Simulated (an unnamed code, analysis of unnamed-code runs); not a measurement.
## V_K centre in BaF2: hyperfine coupling, PBE

Aim: the hyperfine coupling of the V_K centre in BaF2, to be set beside the measurement. Set-up: PBE, 96-site cell, PBE lattice, 420 eV, k: the single point 1/4 1/4 1/4 then 2x2x2 shifted 0.5 0.5 0.5, relaxed to 0.1 eV/A. The model is a cell of 96 host atoms. The isotropic coupling follows from the spin density at the nucleus, the nuclear g-factor and the total spin.

Measured beforehand: 19F of the F2- molecule, contact part, printed as 269 G: 753.9 MHz, by EPR (spin resonance) (quoted in “Geometry and charge distribution of H centres in the fluorite structure”, 1981, S Parker, K S Song, C R A Catlow and A M Stoneham, quoting earlier work (1974)). The runs below try to reproduce this.

Calculated with the unnamed code; plane-wave PAW DFT, PBE; relaxation of all atoms of a defect supercell.

## Step 1: The starting structure

The cell holds 96 atoms: 32 Ba and 64 F. Cell: a = 12.492 Å, b = 12.492 Å, c = 12.492 Å, α = 90.0°, β = 90.0°, γ = 90.0°. It derives from BaF2 (space group Fm-3m). Nearest the centre at fractional (0.250, 0.375, 0.375): F6 at 0.99 Å, F12 at 0.99 Å, Ba16 at 2.21 Å, Ba27 at 2.21 Å, F33 at 3.49 Å, F31 at 3.49 Å, F10 at 3.49 Å, F22 at 3.49 Å. The cell carries charge +1.

The host's primitive cell comes from a first run (plane-wave PAW DFT, PBE; relaxation of the host's cell and atoms): vectors of 4.417, 4.417 and 4.417 Å. That is 20.31 Å³ an atom, 2.2 % over the diffraction cell's volume. The supercell is built on it.

## Step 2: Relaxation, charge +1

Every later number rests on the structure around the defect, so the atoms are relaxed at the host's lattice first.

relax/input.yaml reads:

```yaml
relax:
  f_tol: 0.1
  max_steps: 80
  escape_saddle: false
crystal:
  lattice:
    - [12.49198254, 0.0, 0.0]
    - [0.0, 12.49198254, 0.0]
    - [0.0, 0.0, 12.49198254]
  atoms:
    - { symbol: Ba, position: [0.0, 0.0, 0.0] }
    - { symbol: Ba, position: [0.0, 0.25, 0.25] }
    - { symbol: Ba, position: [0.25, 0.0, 0.25] }
    - { symbol: Ba, position: [0.25, 0.25, 0.0] }
    - { symbol: F, position: [0.125, 0.125, 0.125] }
    - { symbol: F, position: [0.171029523, 0.375, 0.375] }
    - { symbol: F, position: [0.375, 0.125, 0.375] }
    - { symbol: F, position: [0.375, 0.375, 0.125] }
    - { symbol: F, position: [0.125, 0.125, 0.375] }
    - { symbol: F, position: [0.125, 0.375, 0.125] }
    - { symbol: F, position: [0.375, 0.125, 0.125] }
    - { symbol: F, position: [0.328970477, 0.375, 0.375] }
    - { symbol: Ba, position: [0.0, 0.0, 0.5] }
    - { symbol: Ba, position: [0.0, 0.25, 0.75] }
[... 1 atom line left out ...]
    - { symbol: Ba, position: [0.25, 0.25, 0.5] }
    - { symbol: F, position: [0.125, 0.125, 0.625] }
[... 2 atom lines left out ...]
    - { symbol: F, position: [0.375, 0.375, 0.625] }
[... 1 atom line left out ...]
    - { symbol: F, position: [0.125, 0.375, 0.625] }
    - { symbol: F, position: [0.375, 0.125, 0.625] }
[... 1 atom line left out ...]
    - { symbol: Ba, position: [0.0, 0.5, 0.0] }
    - { symbol: Ba, position: [0.0, 0.75, 0.25] }
    - { symbol: Ba, position: [0.25, 0.5, 0.25] }
[... 1 atom line left out ...]
    - { symbol: F, position: [0.125, 0.625, 0.125] }
[... 1 atom line left out ...]
    - { symbol: F, position: [0.375, 0.625, 0.375] }
[... 1 atom line left out ...]
    - { symbol: F, position: [0.125, 0.625, 0.375] }
[... 1 atom line left out ...]
    - { symbol: F, position: [0.375, 0.625, 0.125] }
[... 1 atom line left out ...]
    - { symbol: Ba, position: [0.0, 0.5, 0.5] }
[... 1 atom line left out ...]
    - { symbol: Ba, position: [0.25, 0.5, 0.75] }
    - { symbol: Ba, position: [0.25, 0.75, 0.5] }
    - { symbol: F, position: [0.125, 0.625, 0.625] }
[... 5 atom lines left out ...]
    - { symbol: F, position: [0.375, 0.625, 0.625] }
[... 2 atom lines left out ...]
    - { symbol: Ba, position: [0.5, 0.25, 0.25] }
[... 3 atom lines left out ...]
    - { symbol: F, position: [0.625, 0.375, 0.375] }
    - { symbol: F, position: [0.875, 0.125, 0.375] }
    - { symbol: F, position: [0.875, 0.375, 0.125] }
    - { symbol: F, position: [0.625, 0.125, 0.375] }
    - { symbol: F, position: [0.625, 0.375, 0.125] }
[... 1 atom line left out ...]
    - { symbol: F, position: [0.875, 0.375, 0.375] }
    - { symbol: Ba, position: [0.5, 0.0, 0.5] }
[... 6 atom lines left out ...]
    - { symbol: F, position: [0.875, 0.375, 0.625] }
[... 1 atom line left out ...]
    - { symbol: F, position: [0.625, 0.375, 0.625] }
[... 2 atom lines left out ...]
    - { symbol: Ba, position: [0.5, 0.5, 0.0] }
    - { symbol: Ba, position: [0.5, 0.75, 0.25] }
[... 4 atom lines left out ...]
    - { symbol: F, position: [0.875, 0.625, 0.375] }
[... 1 atom line left out ...]
    - { symbol: F, position: [0.625, 0.625, 0.375] }
[... 3 atom lines left out ...]
    - { symbol: Ba, position: [0.5, 0.5, 0.5] }
[... 10 atom lines left out ...]
    - { symbol: F, position: [0.875, 0.875, 0.875] }
total_charge: 1
basis:
  ecutwfc: 420
  xc_grid: 2
hamiltonian:
  xc: pbe
kpoints:
  mp_grid: { grid: [1, 1, 1], shift: [0.25, 0.25, 0.25] }
magnetization:
  spin_polarized: true
  initial_magnetization: 1
  spin_locking: { lock_magnetization: hard }
scf:
  occupations: { method: fermi_dirac, width: 0.01 }
  max_iter: 120
output:
  forces: true
checkpoint:
  write: "../relax.run"
  compress: false
  write_wavefunctions: true
  write_every: 100000
```

On the command line:

```sh
$ dft run input.yaml --threads 4 --pin off --max-ram 7536MiB --backend cpu --events-out ev --progress --plain --runs-dir out
```

Numbers of over 12 decimals in the logs are rounded to 6 here.

Log:

```text
[... repeated set-up lines and file paths are left out, and long positions are rounded to six places ...]
Engine: dft, aarch64-unknown-linux-gnu
Pseudopotentials: kind: paw
Pseudopotential: Ba, paw, valence charge 10, recommended cutoff 420 eV (normal), Ba.paw
Pseudopotential: F, paw, valence charge 7, recommended cutoff 420 eV (normal), F.paw
Functional definition: PBE
  parameter kappa = 0.804
  parameter beta = 0.066725
  exchange = pbe_x(kappa = kappa, mu = beta*pi^2/3)
  correlation = pbe_c(beta = beta)
Crystal: 96 atoms, lattice volume = 1949.369 Å³
Basis set: ecut = 420 eV, 38089 PW (Γ), exchange–correlation on 180×180×180 points (8 copies of the dense FFT grid, shifted against one another)
Bands: 480, of which v1, the nominal top of the filled ones, is band 384 counted from 1 (383 counted from 0)
Symmetry: 4 space group operations
k-points: 1
Non-local potential: Ba, projectors of the file, l = 0: 3, l = 1: 2, l = 2: 2, l = 3: 2
Non-local potential: F, projectors of the file, l = 0: 2, l = 1: 2, l = 2: 1
PAW form: soft (Blöchl's): semilocal exchange-correlation on the pseudo side does not see the compensation charge
PAW one-centre angular grid: Ba, 194 points (default); XC on 64 Gauss nodes
PAW one-centre angular grid: F, 110 points (default); XC on 64 Gauss nodes
Initial density: superposition of atomic densities (chi_scale 0.1, normalization cell, long waves kept (reshape's long-wave potential 0.08 eV rms))
Starting moments: Σ|m| = 1 μB on 96 of 96 sites
Initial wavefunctions: pseudopotential atomic-orbital guess
Functional: x = pbe(κ = 0.804, μ = 0.219515), c = pbe(β = 0.066725)
SCF iter   1: F=—  HF=-242409.546446 eV  |F-HF|=—  |Δ(HF+E_count)|=         —  Δρ=7.04e-2 (↑6.86e-2 ↓7.04e-2)  dr2=3.43e2  dr2_m=7.41e-1  M=1.000 μB ∫|m|=1.129 μB  β_m=0.30  ethr=3.10e-3  ⟨swp⟩=7.0  Hψ=4830  notcnv=0  defer=132
preconditioner: auto → Resta (q_TF=auto, 2.335 Å⁻¹)  ε∞=3.8  [insulator: Δε(μ)=1.148 eV  Ē_g=13.277 eV  σ=0.010 eV  W_gap=1.00  n_scr=436 (ndim 8)  ℏωp=22.3 eV  f_vac=0.000  D(μ)=0.00/eV (n_scr^D=0)  ε∞_Penn≈3.8]
spin=Collinear: Resta preconditioning applied to the charge; magnetization (m = ρ↑ − ρ↓) channel mixes plain (no charge-response kernel on spin).
SCF iter   2: F=—  HF=-242334.317957 eV  |F-HF|=—  |Δ(HF+E_count)|=    7.52e1  Δρ=1.99e-2 (↑1.76e-2 ↓1.99e-2)  dr2=4.93e1  dr2_m=6.25e-1  M=1.000 μB ∫|m|=1.100 μB  β_m=0.35  ethr=3.10e-3  ⟨swp⟩=4.0  Hψ=2222  notcnv=0  defer=182
SCF iter   3: F=—  HF=-242323.481468 eV  |F-HF|=—  |Δ(HF+E_count)|=    1.08e1  Δρ=1.50e-2 (↑1.04e-2 ↓1.50e-2)  dr2=2.07e1  dr2_m=3.39e-1  M=1.000 μB ∫|m|=1.114 μB  β_m=0.58  ethr=3.10e-3  ⟨swp⟩=4.0  Hψ=1516  notcnv=0  defer=180
SCF iter   4: F=—  HF=-242321.095108 eV  |F-HF|=—  |Δ(HF+E_count)|=    2.39e0  Δρ=1.79e-2 (↑8.05e-3 ↓1.79e-2)  dr2=1.44e1  dr2_m=6.58e-1  M=1.000 μB ∫|m|=1.161 μB  β_m=0.56  ethr=2.69e-3  ⟨swp⟩=5.0  Hψ=1716  notcnv=0  defer=182
SCF iter   5: F=—  HF=-242318.692991 eV  |F-HF|=—  |Δ(HF+E_count)|=    2.40e0  Δρ=1.28e-2 (↑2.37e-3 ↓1.28e-2)  dr2=4.25e0  dr2_m=7.09e-1  M=1.000 μB ∫|m|=1.177 μB  β_m=0.67  ethr=1.87e-3  ⟨swp⟩=3.0  Hψ=1826  notcnv=0  defer=182
SCF iter   6: F=—  HF=-242318.577572 eV  |F-HF|=—  |Δ(HF+E_count)|=   1.15e-1  Δρ=8.79e-3 (↑1.32e-3 ↓8.79e-3)  dr2=2.24e0  dr2_m=3.37e-1  M=1.000 μB ∫|m|=1.154 μB  β_m=0.83  ethr=5.54e-4  ⟨swp⟩=7.5  Hψ=2243  notcnv=0  defer=180
SCF iter   7: F=—  HF=-242318.858794 eV  |F-HF|=—  |Δ(HF+E_count)|=   2.81e-1  Δρ=1.11e-2 (↑4.60e-4 ↓1.11e-2)  dr2=3.01e0  dr2_m=5.55e-1  M=1.000 μB ∫|m|=1.151 μB  β_m=0.92  ethr=2.92e-4  ⟨swp⟩=6.0  Hψ=2274  notcnv=0  defer=180
SCF iter   8: F=—  HF=-242318.842373 eV  |F-HF|=—  |Δ(HF+E_count)|=   1.64e-2  Δρ=1.28e-2 (↑1.16e-3 ↓1.28e-2)  dr2=4.64e0  dr2_m=6.76e-1  M=1.000 μB ∫|m|=1.168 μB  β_m=0.60  ethr=2.92e-4  ⟨swp⟩=4.0  Hψ=1321  notcnv=0  defer=180
SCF iter   9: F=—  HF=-242318.605002 eV  |F-HF|=—  |Δ(HF+E_count)|=   2.37e-1  Δρ=6.49e-3 (↑3.93e-4 ↓6.49e-3)  dr2=1.07e0  dr2_m=1.86e-1  M=1.000 μB ∫|m|=1.084 μB  β_m=0.54  ethr=2.92e-4  ⟨swp⟩=4.0  Hψ=812  notcnv=0  defer=180
SCF iter  10: F=—  HF=-242318.622024 eV  |F-HF|=—  |Δ(HF+E_count)|=   1.70e-2  Δρ=6.24e-3 (↑3.50e-4 ↓6.24e-3)  dr2=1.05e0  dr2_m=1.72e-1  M=1.000 μB ∫|m|=1.123 μB  β_m=0.43  ethr=1.40e-4  ⟨swp⟩=2.0  Hψ=1116  notcnv=0  defer=180
SCF iter  11: F=—  HF=-242318.607053 eV  |F-HF|=—  |Δ(HF+E_count)|=   1.50e-2  Δρ=4.53e-3 (↑1.94e-4 ↓4.53e-3)  dr2=5.58e-1  dr2_m=9.09e-2  M=1.000 μB ∫|m|=1.096 μB  β_m=0.59  ethr=1.36e-4  ⟨swp⟩=3.0  Hψ=794  notcnv=0  defer=180
SCF iter  12: F=—  HF=-242318.609756 eV  |F-HF|=—  |Δ(HF+E_count)|=   2.70e-3  Δρ=6.56e-3 (↑1.21e-4 ↓6.56e-3)  dr2=1.13e0  dr2_m=1.93e-1  M=1.000 μB ∫|m|=1.086 μB  β_m=0.75  ethr=7.28e-5  ⟨swp⟩=4.0  Hψ=812  notcnv=0  defer=180
SCF iter  13: F=—  HF=-242318.609513 eV  |F-HF|=—  |Δ(HF+E_count)|=   2.43e-4  Δρ=4.69e-3 (↑1.21e-4 ↓4.69e-3)  dr2=5.80e-1  dr2_m=9.89e-2  M=1.000 μB ∫|m|=1.095 μB  β_m=0.50  ethr=7.28e-5  ⟨swp⟩=3.5  Hψ=962  notcnv=0  defer=180
SCF iter  14: F=—  HF=-242318.604598 eV  |F-HF|=—  |Δ(HF+E_count)|=   4.92e-3  Δρ=3.43e-3 (↑4.93e-5 ↓3.43e-3)  dr2=3.13e-1  dr2_m=5.28e-2  M=1.000 μB ∫|m|=1.082 μB  β_m=0.75  ethr=7.28e-5  ⟨swp⟩=1.0  Hψ=942  notcnv=0  defer=180
SCF iter  15: F=—  HF=-242318.600987 eV  |F-HF|=—  |Δ(HF+E_count)|=   3.61e-3  Δρ=3.63e-4 (↑3.18e-5 ↓3.63e-4)  dr2=4.03e-3  dr2_m=5.44e-4  M=1.000 μB ∫|m|=1.067 μB  β_m=0.59  ethr=4.08e-5  ⟨swp⟩=1.0  Hψ=780  notcnv=0  defer=180
SCF iter  16: F=—  HF=-242318.600529 eV  |F-HF|=—  |Δ(HF+E_count)|=   4.58e-4  Δρ=4.33e-4 (↑3.01e-5 ↓4.33e-4)  dr2=4.84e-3  dr2_m=8.17e-4  M=1.000 μB ∫|m|=1.066 μB  β_m=0.59  ethr=5.25e-7  ⟨swp⟩=3.5  Hψ=798  notcnv=0  defer=180
SCF iter  17: F=—  HF=-242318.600429 eV  |F-HF|=—  |Δ(HF+E_count)|=   9.96e-5  Δρ=6.21e-4 (↑2.80e-5 ↓6.21e-4)  dr2=1.03e-2  dr2_m=1.69e-3  M=1.000 μB ∫|m|=1.066 μB  β_m=0.43  ethr=5.25e-7  ⟨swp⟩=2.0  Hψ=885  notcnv=0  defer=180
SCF iter  18: F=—  HF=-242318.600379 eV  |F-HF|=—  |Δ(HF+E_count)|=   4.96e-5  Δρ=1.41e-4 (↑8.24e-6 ↓1.41e-4)  dr2=5.49e-4  dr2_m=9.12e-5  M=1.000 μB ∫|m|=1.067 μB  β_m=0.37  ethr=5.25e-7  ⟨swp⟩=1.0  Hψ=780  notcnv=0  defer=180
SCF iter  19: F=—  HF=-242318.600365 eV  |F-HF|=—  |Δ(HF+E_count)|=   1.46e-5  Δρ=1.13e-4 (↑6.81e-6 ↓1.13e-4)  dr2=3.51e-4  dr2_m=5.60e-5  M=1.000 μB ∫|m|=1.066 μB  β_m=0.40  ethr=7.16e-8  ⟨swp⟩=1.0  Hψ=780  notcnv=0  defer=180
SCF iter  20: F=—  HF=-242318.600365 eV  |F-HF|=—  |Δ(HF+E_count)|=   6.41e-7  Δρ=9.64e-5 (↑5.42e-6 ↓9.64e-5)  dr2=2.50e-4  dr2_m=4.08e-5  M=1.000 μB ∫|m|=1.066 μB  β_m=0.26  ethr=4.58e-8  ⟨swp⟩=1.0  Hψ=780  notcnv=0  defer=180
[...]
SCF iter   6: F=—  HF=-242320.035448 eV  |F-HF|=—  |Δ(HF+E_count)|=   1.12e-2  Δρ=1.85e-3 (↑3.62e-4 ↓1.85e-3)  dr2=1.59e-1  dr2_m=1.35e-2  M=1.000 μB ∫|m|=1.065 μB  β_m=0.38  ethr=5.04e-5  ⟨swp⟩=3.5  Hψ=1495  notcnv=0  defer=184
SCF iter   7: F=—  HF=-242320.027614 eV  |F-HF|=—  |Δ(HF+E_count)|=   7.83e-3  Δρ=1.37e-3 (↑3.15e-4 ↓1.37e-3)  dr2=6.71e-2  dr2_m=6.71e-3  M=1.000 μB ∫|m|=1.056 μB  β_m=0.33  ethr=2.07e-5  ⟨swp⟩=2.5  Hψ=950  notcnv=0  defer=184
SCF iter   8: F=—  HF=-242320.022736 eV  |F-HF|=—  |Δ(HF+E_count)|=   4.88e-3  Δρ=1.03e-3 (↑1.56e-4 ↓1.03e-3)  dr2=4.61e-2  dr2_m=4.70e-3  M=1.000 μB ∫|m|=1.053 μB  β_m=0.39  ethr=8.75e-6  ⟨swp⟩=2.0  Hψ=945  notcnv=0  defer=184
SCF iter   9: F=—  HF=-242320.018390 eV  |F-HF|=—  |Δ(HF+E_count)|=   4.35e-3  Δρ=6.98e-4 (↑1.29e-4 ↓6.98e-4)  dr2=1.94e-2  dr2_m=2.33e-3  M=1.000 μB ∫|m|=1.049 μB  β_m=0.43  ethr=6.01e-6  ⟨swp⟩=3.0  Hψ=785  notcnv=0  defer=184
SCF iter  10: F=—  HF=-242320.017171 eV  |F-HF|=—  |Δ(HF+E_count)|=   1.22e-3  Δρ=5.70e-4 (↑8.47e-5 ↓5.70e-4)  dr2=1.32e-2  dr2_m=1.43e-3  M=1.000 μB ∫|m|=1.048 μB  β_m=0.39  ethr=2.52e-6  ⟨swp⟩=1.0  Hψ=776  notcnv=0  defer=184
SCF iter  11: F=—  HF=-242320.015402 eV  |F-HF|=—  |Δ(HF+E_count)|=   1.77e-3  Δρ=1.55e-4 (↑7.15e-5 ↓1.55e-4)  dr2=6.17e-4  dr2_m=1.36e-4  M=1.000 μB ∫|m|=1.046 μB  β_m=0.45  ethr=1.73e-6  ⟨swp⟩=2.0  Hψ=1029  notcnv=0  defer=184
SCF iter  12: F=—  HF=-242320.015380 eV  |F-HF|=—  |Δ(HF+E_count)|=   2.22e-5  Δρ=1.05e-4 (↑4.36e-5 ↓1.05e-4)  dr2=3.78e-4  dr2_m=2.90e-5  M=1.000 μB ∫|m|=1.046 μB  β_m=0.39  ethr=8.05e-8  ⟨swp⟩=2.0  Hψ=1477  notcnv=0  defer=184
SCF iter  13: F=—  HF=-242320.015342 eV  |F-HF|=—  |Δ(HF+E_count)|=   3.82e-5  Δρ=4.92e-5 (↑2.21e-5 ↓4.92e-5)  dr2=9.54e-5  dr2_m=6.18e-6  M=1.000 μB ∫|m|=1.046 μB  β_m=0.36  ethr=4.93e-8  ⟨swp⟩=2.0  Hψ=1148  notcnv=0  defer=184
SCF iter  14: F=—  HF=-242320.015383 eV  |F-HF|=—  |Δ(HF+E_count)|=   4.16e-5  Δρ=2.38e-5 (↑1.15e-5 ↓2.38e-5)  dr2=2.83e-5  dr2_m=1.79e-6  M=1.000 μB ∫|m|=1.046 μB  β_m=0.41  ethr=1.24e-8  ⟨swp⟩=1.0  Hψ=960  notcnv=0  defer=184
SCF iter  15: F=—  HF=-242320.015383 eV  |F-HF|=—  |Δ(HF+E_count)|=   1.13e-7  Δρ=2.07e-5 (↑7.06e-6 ↓2.07e-5)  dr2=1.42e-5  dr2_m=2.01e-6  M=1.000 μB ∫|m|=1.046 μB  β_m=0.39  ethr=3.69e-9  ⟨swp⟩=2.0  Hψ=1109  notcnv=0  defer=184
SCF iter  16: F=—  HF=-242320.015383 eV  |F-HF|=—  |Δ(HF+E_count)|=   3.40e-7  Δρ=1.01e-5 (↑3.91e-6 ↓1.01e-5)  dr2=3.66e-6  dr2_m=4.05e-7  M=1.000 μB ∫|m|=1.046 μB  β_m=0.35  ethr=1.85e-9  ⟨swp⟩=1.5  Hψ=1124  notcnv=0  defer=184
SCF iter  17: F=—  HF=-242320.015383 eV  |F-HF|=—  |Δ(HF+E_count)|=   2.01e-7  Δρ=7.54e-6 (↑3.25e-6 ↓7.54e-6)  dr2=2.53e-6  dr2_m=1.26e-7  M=1.000 μB ∫|m|=1.046 μB  β_m=0.28  ethr=4.77e-10  ⟨swp⟩=2.0  Hψ=1109  notcnv=0  defer=184
SCF iter  18: F=—  HF=-242320.015383 eV  |F-HF|=—  |Δ(HF+E_count)|=   3.35e-8  Δρ=2.97e-6 (↑1.44e-6 ↓2.97e-6)  dr2=4.15e-7  dr2_m=3.68e-8  M=1.000 μB ∫|m|=1.046 μB  β_m=0.34  ethr=3.30e-10  ⟨swp⟩=1.0  Hψ=776  notcnv=0  defer=184
SCF iter  19: F=-242320.015383 eV  HF=-242320.015383 eV  |F-HF|=3.76e-8  |Δ(HF+E_count)|=   2.73e-8  Δρ=1.35e-6 (↑1.01e-6 ↓1.35e-6)  dr2=6.88e-8  dr2_m=6.05e-9  M=1.000 μB ∫|m|=1.046 μB  ethr=1.30e-11  ⟨swp⟩=2.0  Hψ=2317  notcnv=0
SCF 8 converged in 19 iterations: F = -242320.015383 eV  dr2 = 6.88e-8
relax step   8: F+E_penalty+E_count = -242320.01538299 eV  Δ(F+E_penalty+E_count) = -4.295e-3 eV  max|allowed force component| = 2.973e-2 eV/Å  Δτ_max = 0.0331 Å  (19 SCF iters, accepted)
NSCF: frozen V_eff on 1 k-points
the band table was solved once a step of the walk had ended and its energy, with any forces and stress, was formed, with the checks that follow a solve (3925 applications of the Hamiltonian). They found nothing against the state; [...]
SCF converged after 19 iterations
Stability checked in part: among states of this total moment the steps that led to this state did not find it unstable. No probe was made; neither looks for a lower state of another moment (fixed_total_moment; see scf.lower_state_search)
Magnetization: 1.0000 μB (384.0000 up, 383.0000 down)
Absolute magnetization: 1.0456 μB (∫|ρ↑−ρ↓|, with the PAW one-centre terms)
Spin contamination: 0.0001 ħ² per cell (⟨S²⟩ above its minimum at these occupations)
Per-site moments (μB) at R_I (Å): [(0.000774239, 1.114484), (0.000905815, 1.112915), (0.00077083, 1.115212), [... 93 left out ...]
Free energy (F): -242320.015383 eV
Harris-Foulkes:  -242320.015383 eV  (|F-HF|=3.76e-8)
Internal energy: -242319.981563 eV  (E = F + TS)
E sigma→0 (E₀):  -242319.998473 eV
Entropy (-TS):   -0.033820 eV (-0.352 meV/atom)
Fermi energy:    2.882126 (↑ 6.438524, ↓ 2.882126) eV
--- Per-component energies (eV) ---
  E_band       = -3432.770634
  E_kinetic    = 18642.961275
  E_local      = -50076.587394  (includes V_loc(G=0)·N_el)
  E_nonlocal   = 6509.260375
  E_hartree    = 18904.279408
  E_xc         = -10546.354058
  E_vxc        = -10959.931170  (∫ρ·V_xc dr)
  E_paw        = -180045.920461  (= ΣΔE_a)
  E_vpaw       = -5357.163194  (= ΣTr[D̂ρ^β])
  E_aug_tail   = 0.131793  (compensation charges beyond the density's cutoff)
  E_ewald      = -45707.752499
  E_smearing   = -0.033820  (= −TS)
  E_closure    = 0.000000  (closes the sum)
  E_deformation_potential = 14.476490  (in the stress; not in F)
  Σ components = -242320.015383   (vs F -242320.015383, Δ=0.00e0)
--- Forces (eV/Å), atoms counted from 1 ---
  atom   1  Ba    -0.01301287     0.00289636     0.00289636
  atom   2  Ba    -0.00954514     0.02270072     0.02270072
  [... 3 atoms left out ...]
  atom   6  F      0.02972604    -0.00036569    -0.00036569
  [... 2 atoms left out ...]
  atom   9  F      0.00681213    -0.00480860     0.00180344
  atom  10  F      0.00681213     0.00180344    -0.00480860
  [... 1 atom left out ...]
  atom  12  F     -0.02972604     0.00036569     0.00036569
  [... 3 atoms left out ...]
  atom  16  Ba     0.00000000    -0.00485826     0.00485826
  [... 3 atoms left out ...]
  atom  20  F     -0.00681213    -0.00180344     0.00480860
  [... 1 atom left out ...]
  atom  22  F      0.00711329    -0.00313930     0.00472960
  [... 4 atoms left out ...]
  atom  27  Ba     0.00000000     0.00485826    -0.00485826
  [... 3 atoms left out ...]
  atom  31  F     -0.00681213     0.00480860    -0.00180344
  [... 1 atom left out ...]
  atom  33  F      0.00711329     0.00472960    -0.00313930
  [... 63 atoms left out ...]
  max |Σ_I F_I| component: 1.21e-17 eV/Å
--- Band table (eV) ---
  k-point 0 ↑: bands = ["-20.0793", "-20.0178", "-20.0167", "-20.0158", [... 472 left out ...] "12.8024", "12.8510", "12.8513", "12.8516"]
  k-point 0 ↓: bands = ["-20.0774", "-20.0162", "-20.0151", "-20.0141", [... 472 left out ...] "12.8032", "12.8540", "12.8543", "12.8546"]
--- Relaxed structure (8 steps of the walk, 7 accepted, 0 SCFs on fresh bases) ---
  F+E_penalty+E_count = -242320.01538299 eV   max|allowed force component| = 2.973e-2 eV/Å
  atoms:
    - { symbol: Ba, position: [0.000108, -0.000112, -0.000112] }
    - { symbol: Ba, position: [-0.000152, 0.249595, 0.249595] }
    [... 3 atoms left out ...]
    - { symbol: F, position: [0.124065, 0.374985, 0.374985] }
    [... 2 atoms left out ...]
    - { symbol: F, position: [0.124917, 0.125142, 0.374872] }
    - { symbol: F, position: [0.124917, 0.374872, 0.125142] }
    [... 1 atom left out ...]
    - { symbol: F, position: [0.375935, 0.375015, 0.375015] }
    [... 3 atoms left out ...]
    - { symbol: Ba, position: [0.250000, 0.250252, 0.499748] }
    [... 3 atoms left out ...]
    - { symbol: F, position: [0.375083, 0.375128, 0.624858] }
    [... 1 atom left out ...]
    - { symbol: F, position: [0.124903, 0.375235, 0.624902] }
    [... 4 atoms left out ...]
    - { symbol: Ba, position: [0.250000, 0.499748, 0.250252] }
    [... 3 atoms left out ...]
    - { symbol: F, position: [0.375083, 0.624858, 0.375128] }
    [... 1 atom left out ...]
    - { symbol: F, position: [0.124903, 0.624902, 0.375235] }
    [... 63 atoms left out ...]
```

Elapsed: 12 min, on 4 threads of Arm Neoverse V2, shared host; peak memory 5.6 GiB; 48 min of CPU time.

(Continued in part 2 of 2.)

[Logs are printed without paths, hosts, clocks, repeated set-up lines and the standing remarks that a program may print on its own settings, such as how far it seeks lower states.]

[Hosts, paths, dates, database ids (printed as entryN), source tags and the programs' standing remarks are cut or masked in the printed files.]

[For some hosts the program warned that the k-mesh of the response run may be too coarse for force constants and the static dielectric constant; such warnings are not shown here.]
